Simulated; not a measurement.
# Angle-resolved view of monolayer VO2F, part 5 of 6

How far below the vacuum do the levels of monolayer VO2F lie, and where along the normal do they sit?

DFT, r2SCAN+U, plane-wave PAW, default files, scalar-relativistic (the session's first sound run).

So far, ionisation potential, upper face (eV): step 3 (relaxation) 9.35; step 4 (layer-resolved bands, DOS and potential) 9.35.

## Step 5: Core holes

System of this step: VO2F. The cell holds 16 atoms: 4 F, 8 O and 4 V. Its edges and angles: a = 6.251 Å, b = 8.361 Å, c = 17.453 Å, α = 90.0°, β = 90.0°, γ = 90.0°. It derives from VO2F. How the cell was made: sheets cut from a layered crystal; 1 sheet. Regions: L1, 4 atoms (4 F); L2, 8 atoms (4 V and 4 O); L3, 4 atoms (4 O). Vacuum lies along c.

Core levels are what XPS measures. Each chosen atom gets a core hole in a self-consistent pass of its own, in a cell repeated 2×2×1 to part the hole from its images.

Contents of input.yaml:

```yaml
crystal:
  lattice:
    - [6.2512987857, 0.0, 0.0]
    - [0.0, 8.3612599039, 0.0]
    - [0.0, 0.0, 17.453189806]
  atoms:
    - { symbol: F, position: [0.25, 0.3173421165, 0.5684280645] }
    - { symbol: F, position: [0.25, 0.8173421165, 0.5684280645] }
    - { symbol: F, position: [0.75, 0.3173421165, 0.5684280645] }
    - { symbol: F, position: [0.75, 0.8173421165, 0.5684280645] }
    - { symbol: O, position: [0.25, 0.0796755032, 0.4728893893] }
    - { symbol: O, position: [0.25, 0.5796755032, 0.4728893893] }
    - { symbol: O, position: [0.75, 0.0796755032, 0.4728893893] }
    - { symbol: O, position: [0.75, 0.5796755032, 0.4728893893] }
    - { symbol: V, position: [0.25, 0.268960186, 0.4727327823], spin: 2.0 }
    - { symbol: V, position: [0.25, 0.768960186, 0.4727327823], spin: 2.0 }
    - { symbol: V, position: [0.75, 0.268960186, 0.4727327823], spin: 2.0 }
    - { symbol: V, position: [0.75, 0.768960186, 0.4727327823], spin: 2.0 }
    - { symbol: O, position: [0.0, 0.3206319232, 0.4301406449] }
    - { symbol: O, position: [0.0, 0.8206319232, 0.4301406449] }
    - { symbol: O, position: [0.5, 0.3206319232, 0.4301406449] }
    - { symbol: O, position: [0.5, 0.8206319232, 0.4301406449] }
magnetization:
  spin_polarized: true
kpoints:
  mp_grid: { grid: [4, 4, 1] }
scf:
  occupations: { method: fermi_dirac, width: 0.02 }
  n_extra_bands: 8
hamiltonian:
  xc: r2scan
  pseudopotentials: { kind: paw }
  hubbard: [{ species: V, l: d, u_eff: 1.6 }]
output:
  forces: true
  write_potential: true
  volumetric_format: []
  core_levels:
    shells: { O: "1s", F: "1s", V: "2p" }
    counted_from: conduction_bottom
efield:
  axis: 3
  dipole_correction: true
```

Started as:

```
$ dft run input.yaml --threads 2 --pin off --max-ram 4096MiB --backend cpu --events-out ev --progress --plain --runs-dir out
```

Numbers of over 12 decimals in the logs are rounded to 6 here.

The program printed:

```text
Warning: the band count 72 (scf.n_extra_bands) hosts the net moment |M| = 8.0000 μB (N_el = 128) but caps the reachable moment at 2·n_bands − N_el = 16.0000 μB, below the 84 bands that the automatic rule leaves for it — a moment growing past the seed, or the majority channel's smearing tail, pins there with fewer empty majority states than that count leaves; raise or omit scf.n_extra_bands unless the cap is intended
F: projections on atomic orbitals take those of the free atom [He] 2s2 2p5, of charge +0.00 (hamiltonian.pseudopotentials.projection_atoms); the dataset's partial waves leave at most 1.6e-8 of an orbital's norm unspanned inside its sphere
O: projections on atomic orbitals take those of the free atom [He] 2s2 2p4, of charge +0.00 (hamiltonian.pseudopotentials.projection_atoms); the dataset's partial waves leave at most 1.9e-8 of an orbital's norm unspanned inside its sphere
V: projections on atomic orbitals take those of the free atom [Ne] 3s2 3p6 3d3 4s2, of charge +0.00 (hamiltonian.pseudopotentials.projection_atoms); the dataset's partial waves leave at most 5.8e-7 of an orbital's norm unspanned inside its sphere
scf.n_extra_bands = 8 over 64 filled bands (N_el = 128.0): the run solves 72 bands
Engine: dft, x86_64-unknown-linux-gnu
Pseudopotentials: kind: paw
Pseudopotential: F, paw, valence charge 7, recommended cutoff 500 eV (meta_gga), F.paw
Pseudopotential: O, paw, valence charge 6, recommended cutoff 500 eV (meta_gga), O.paw
Pseudopotential: V, paw, valence charge 13, recommended cutoff 500 eV (meta_gga), V.paw
Functional definition: r2SCAN
  parameter k0 = 0.174
  parameter k1 = 0.065
  parameter a1 = 4.9479
  exchange = r2scan_x(k0 = k0, k1 = k1, a1 = a1)
  correlation = r2scan_c
Crystal: 16 atoms, lattice volume = 912.256 Å³
Basis set: ecut = 500 eV, 23159 PW (Γ), exchange–correlation on 192×256×512 points (64 copies of the dense FFT grid, shifted against one another)
Bands: 72, of which v1, the nominal top of the filled ones, is band 64 counted from 1 (63 counted from 0)
Symmetry: 8 space group operations
k-points: 9 of 16 (time reversal used)
Non-local potential: F, projectors of the file, l = 0: 2, l = 1: 2, l = 2: 1
Non-local potential: O, projectors of the file, l = 0: 2, l = 1: 2, l = 2: 1
Non-local potential: V, projectors of the file, l = 0: 3, l = 1: 2, l = 2: 3, l = 3: 1
PAW form: soft (Blöchl's): semilocal exchange-correlation on the pseudo side does not see the compensation charge
PAW frozen core: F, regenerated for the run's functional (the file was generated under x = pbe(κ = 0.804, μ = 0.219515), c = pbe(β = 0.066725))
[...]
Σ components = -19457.371268   (vs F -19457.371268, Δ=0.00e0)
--- Forces (eV/Å), atoms counted from 1 ---
  atom   1  F     -0.00000000     0.00020079     0.00560302
  atom   2  F     -0.00000000     0.00020079     0.00560302
  atom   3  F      0.00000000     0.00020079     0.00560302
  atom   4  F      0.00000000     0.00020079     0.00560302
  atom   5  O     -0.00000000    -0.00574940     0.00023593
  atom   6  O     -0.00000000    -0.00574940     0.00023593
  atom   7  O     -0.00000000    -0.00574940     0.00023593
  atom   8  O     -0.00000000    -0.00574940     0.00023593
[...]
atom  13  O     -0.00000000     0.00134372    -0.00625047
  atom  14  O     -0.00000000     0.00134372    -0.00625047
  atom  15  O      0.00000000     0.00134372    -0.00625047
  atom  16  O      0.00000000     0.00134372    -0.00625047
  max |Σ_I F_I| component: 8.84e-4 eV/Å
--- Band table (eV; the first three rows and the last of 18) ---
  k-point 0 ↑: bands = [... 60 lower, -7.0340, -7.0119, -6.3883, -6.1703, -3.0624, -2.8099, -2.8087, -2.7021, ... 4 higher]
  k-point 1 ↑: bands = [... 60 lower, -6.8940, -6.8915, -6.4531, -6.2843, -3.0159, -2.8415, -2.7979, -2.7224, ... 4 higher]
  k-point 2 ↑: bands = [... 60 lower, -6.6379, -6.6379, -6.5787, -6.5787, -2.9233, -2.9233, -2.7641, -2.7641, ... 4 higher]
  k-point 8 ↓: bands = [... 60 lower, -6.4280, -6.4280, -6.4280, -6.4280, -2.3645, -2.3645, -2.3645, -2.3645, ... 4 higher]
Occupation matrices written to <dir>
--- Core levels from the conduction bottom, as differences alone (as output.core_levels.counted_from types it; a hole's nearest image at 6.3 Å) ---
  atom         alike  shell      binding/eV   shift/eV difference/eV images/eV   SCF
  F 0              4     1s               –     +0.000       683.586         –    16
  O 4              4     1s               –          –             –         –     –
  V 8              4     2p               –          –             –         –     –
  O 12             4     1s               –          –             –         –     –
  the dataset of F with a 1s hole: scattering error 0.016 eV (0.001 eV in the local channel); free atom: scalar-relativistic, large and small components
  the dataset of O with a 1s hole: scattering error 0.001 eV (0.001 eV in the local channel); free atom: scalar-relativistic, large and small components
  the dataset of V with a 2p hole: scattering error 0.001 eV; free atom: scalar-relativistic, large and small components
  the two lines of V's 2p: 2p1/2 +4.609 eV and 2p3/2 -2.305 eV off its levels, 1 : 2 in strength
  F 0 1s: negative_dielectric_reading, stability_check_not_made
  O 4 1s: not solved: the run was stopped or passed its maximum of memory
  V 8 2p: not solved: the run was stopped or passed its maximum of memory
  O 12 1s: not solved: the run was stopped or passed its maximum of memory
Error: SIGTERM received: cancelled by the caller after 0 completed passes of a stage behind a converged SCF, in an analysis behind the self-consistent cycle: that cycle's result was reported, and what else the deck asks for behind it is given out only as far as it was finished by then, or is formed of that: a new run makes the rest, from the state that this one saved, where it saved one
[key lines of the parts left out:]
SCF converged after 24 iterations
Magnetization: 0.0000 μB (64.0000 up, 64.0000 down)
Free energy (F): -19457.371268 eV
Fermi energy:    -4.548098 eV
Dipole field:    D = -0.080211 V/Å  (p = -0.404381 e·Å, saw-weighted, corrected)
Work function:   Φ+ = 7.8516 eV   Φ− = 6.4517 eV
```

Elapsed: 24 min, on 2 threads of Intel Xeon 6975P-C (Granite Rapids), shared host; peak memory 3.7 GiB.

The run was cut off at the time limit after its SCF loop had closed; no result of it is taken.

The program's message: “Error: SIGTERM received: cancelled by the caller after 0 completed passes of a stage behind a converged SCF, in an analysis behind the self-consistent cycle: that cycle's result was reported, and what …”

## Step 6: With LDA

This step: DFT, LDA+U, plane-wave PAW, default files, scalar-relativistic.

System of this step: VO2F. The cell holds 4 atoms: 1 F, 2 O and 1 V. Its edges and angles: a = 3.126 Å, b = 4.181 Å, c = 17.453 Å, α = 90.0°, β = 90.0°, γ = 90.0°. It derives from VO2F. How the cell was made: sheets cut from a layered crystal; 1 sheet. Regions: L1, 1 atom (1 F); L2, 2 atoms (1 V and 1 O); L3, 1 atom (1 O). Vacuum lies along c.

The run is repeated with LDA on the same cell, to see how much the levels hang on the functional.

Contents of input.yaml:

```yaml
crystal:
  lattice:
    - [3.1256493928, 0.0, 0.0]
    - [0.0, 4.180629952, 0.0]
    - [0.0, 0.0, 17.453189806]
  atoms:
    - { symbol: F, position: [0.5, 0.6346842331, 0.5684280645] }
    - { symbol: O, position: [0.5, 0.1593510064, 0.4728893893] }
    - { symbol: V, position: [0.5, 0.537920372, 0.4727327823], spin: 2.0 }
    - { symbol: O, position: [0.0, 0.6412638465, 0.4301406449] }
magnetization:
  spin_polarized: true
kpoints:
  mp_grid: { grid: [8, 6, 1] }
scf:
  occupations: { method: fermi_dirac, width: 0.02 }
  n_extra_bands: 8
hamiltonian:
  xc: lda
  pseudopotentials: { kind: paw }
  hubbard: [{ species: V, l: d, u_eff: 3.25 }]
output:
  forces: true
  write_potential: true
  volumetric_format: []
  eigenstates:
    kpoints:
      - [0.5, 0.0, 0.0]
      - [0.46428571, 0.0, 0.0]
      - [0.42857143, 0.0, 0.0]
      - [0.39285714, 0.0, 0.0]
      - [0.35714286, 0.0, 0.0]
      - [0.32142857, 0.0, 0.0]
      # [... 40 more points ...]
      - [0.5, 0.1, 0.0]
      - [0.5, 0.05, 0.0]
    e_range: [-8.0, 6.0]
    unfold:
      supercell_matrix: [[1, 0, 0], [0, 1, 0], [0, 0, 1]]
      layers:
        axis: 3
        edges: [0.200956, 0.401493, 0.464907, 0.533662, 0.597076, 0.797613]
efield:
  axis: 3
  dipole_correction: true
```

The program printed:

```text
[...]
Crystal: 4 atoms, lattice volume = 228.064 Å³
Basis set: ecut = 420 eV, 4433 PW (Γ)
Bands: 24, of which v1, the nominal top of the filled ones, is band 16 counted from 1 (15 counted from 0)
Symmetry: 2 space group operations
k-points: 20 of 48 (time reversal used)
[...]
Starting moments: Σ|m| = 2 μB on 1 of 4 sites
[...]
SCF iter   1: F=—  HF=-4766.898143 eV  |F-HF|=—  |Δ(HF+E_count)|=         —  Δρ=7.73e-2 (↑7.73e-2 ↓4.70e-2)  dr2=2.65e1  dr2_m=2.66e0  M=0.000 μB ∫|m|=0.598 μB  β_m=0.30  ethr=3.10e-3  p=-0.000 e·Å  D=-3.22e-7 V/Å  ΔV_dip=0.00 eV  dr2_dipole=3.50e-3  V_vac-E_F(+/−)=9.25/9.25 eV  ⟨swp⟩=6.2  Hψ=4716  notcnv=0
[...]
SCF iter   8: F=—  HF=-4762.466654 eV  |F-HF|=—  |Δ(HF+E_count)|=   1.97e-2  Δρ=5.53e-3 (↑5.53e-3 ↓5.09e-3)  dr2=8.21e-4  dr2_m=5.89e-2  M=0.000 μB ∫|m|=0.455 μB  β_m=0.54  ethr=3.08e-6  p=-0.094 e·Å  D=-7.49e-2 V/Å  ΔV_dip=1.31 eV  dr2_dipole=3.23e-7  V_vac-E_F(+/−)=7.96/6.65 eV  ⟨swp⟩=1.6  Hψ=1294  notcnv=0  defer=119
density mixer auto → msr1: gapped (density of states about μ 0.02 of a free-electron gas's, 24 screened modes)
SCF iter   9: F=—  HF=-4762.545744 eV  |F-HF|=—  |Δ(HF+E_count)|=   7.91e-2  Δρ=7.59e-3 (↑3.86e-3 ↓7.59e-3)  dr2=3.35e-1  dr2_m=7.55e-3  M=0.000 μB ∫|m|=0.225 μB  β_m=0.23  ethr=2.57e-6  p=-0.090 e·Å  D=-7.11e-2 V/Å  ΔV_dip=1.24 eV  dr2_dipole=6.54e-4  V_vac-E_F(+/−)=7.90/6.66 eV  ⟨swp⟩=3.1  Hψ=2197  notcnv=0  defer=119  recentre
[...]
SCF iter  20: F=-4762.515847 eV  HF=-4762.515847 eV  |F-HF|=3.57e-10  |Δ(HF+E_count)|=  4.87e-10  Δρ=2.69e-7 (↑1.53e-7 ↓2.69e-7)  dr2=3.93e-10  dr2_m=2.27e-11  M=0.000 μB ∫|m|=0.000 μB  ethr=1.04e-12  p=-0.095 e·Å  D=-7.50e-2 V/Å  ΔV_dip=1.31 eV  dr2_dipole=1.23e-11  V_vac-E_F(+/−)=7.85/6.54 eV  ⟨swp⟩=4.7  Hψ=4205  notcnv=0
SCF 1 converged in 20 iterations: F = -4762.515847 eV  dr2 = 3.93e-10
[...]
SCF converged after 20 iterations
Magnetization: 0.0000 μB (16.0000 up, 16.0000 down)
Absolute magnetization: 0.0000 μB (∫|ρ↑−ρ↓|, with the PAW one-centre terms)
[...]
Per-site moments (μB) at R_I (Å): [(-3.3708132307163906e-7, 0.708873), (2.444373189552237e-7, 0.652848), (-8.839144442885948e-7, 0.652848), (1.3388764038665353e-6, 0.735787)]
Free energy (F): -4762.515847 eV
[...]
Internal energy: -4762.515847 eV  (E = F + TS)
E sigma→0 (E₀):  -4762.515847 eV
Fermi energy:    -4.581387 eV
Dipole field:    D = -0.074996 V/Å  (p = -0.094522 e·Å, saw-weighted, corrected)
Work function:   Φ+ = 7.8479 eV   Φ− = 6.5390 eV
[...]
--- Forces (eV/Å), atoms counted from 1 ---
  atom   1  F      0.00000000    -0.07263762    -0.40903130
  atom   2  O      0.00000000     0.00189904    -0.00744181
  atom   3  V      0.00000000     0.19978461     0.09137928
  atom   4  O      0.00000000    -0.12901885     0.32482666
  max |Σ_I F_I| component: 2.67e-4 eV/Å
--- Band table (eV; the first three rows and the last of 40) ---
  k-point 0 ↑: bands = [... 12 lower, -8.1982, -7.5785, -7.0984, -6.9015, -2.8080, -2.2904, -0.6843, -0.3455, ... 4 higher]
  k-point 1 ↑: bands = [... 12 lower, -8.2739, -7.4155, -7.0895, -6.6729, -2.7111, -2.2470, -0.6509, -0.1539, ... 4 higher]
  k-point 2 ↑: bands = [... 12 lower, -8.3253, -7.3207, -7.0739, -6.3703, -2.5138, -2.1572, -0.6152, -0.0699, ... 4 higher]
  k-point 19 ↓: bands = [... 12 lower, -8.5822, -7.0927, -6.8873, -6.0534, -2.9824, -2.8564, -1.7446, -1.3388, ... 4 higher]
Occupation matrices written to <dir>
```

It took 18 s on 2 threads; peak memory 0.73 GiB; 35 s of CPU time.

This step gave:

- free energy: -4762.5158 eV
- Fermi energy: -4.581 eV
- gap on the k-mesh: 2.679 eV
- ionisation potential, upper face: 9.194 eV
- upper vacuum level less the lowest empty level (Kohn–Sham affinity): 6.516 eV
- ionisation potential, lower face: 7.885 eV

A(k,E), total, spin up over k along the path and E. Zero: valence-band maximum.

Ten even steps from '_' (0.02 eV⁻¹) to '@' (4.67 eV⁻¹), each cell a mean:
```
==++++==++==..____________________..==++------------::::--==
**==::--..____________________________..------========++****
__..----::--------------==++++++++++++++--::________________
::--========--------------::..........::--++**++====----::::
==--::______________________________________..::::----======
____________________________________________________________
____________________________________________________________
____________________________________________________________
____________________________________________________________
________________________________..::--------::::..__________
______________________::--------::..______......::----..____
======--------==++**++==--------::::--------++**++++++**++++
@@@@@@##********==================--....----::......::==%%@@
____..====--------::......______..--**++..__________::--..__
..::--====**##++++****************==..::------------::__....
****++****++++******++--..........::--====----::::--++******
####++--::....::----++####++++++++++****####%%@@@@@@%%%%%%%%
--====++******++====++++**%%@@@@%%%%%%##########****++==----
____________________________________________________________
____________________________________________________________
____________________________________________________________
____________________________________________________________
```
Columns: k along the path (Å⁻¹) from 0 to 3.51; rows upwards: E (eV) from -6.35 to 4.96.

(Continued in part 6 of 6.)

[Logs are printed without paths, hosts, clocks, repeated set-up lines and the standing remarks that a program may print on its own settings, such as how far it seeks lower states.]

[Hosts, paths, dates, database ids (printed as entryN), source tags and the programs' standing remarks are cut or masked in the printed files.]

[Maps of the electrostatic potential energy from the program leave out the sawtooth potential of an applied field or a dipole correction, so their vacuum need not be flat; work functions include it.]
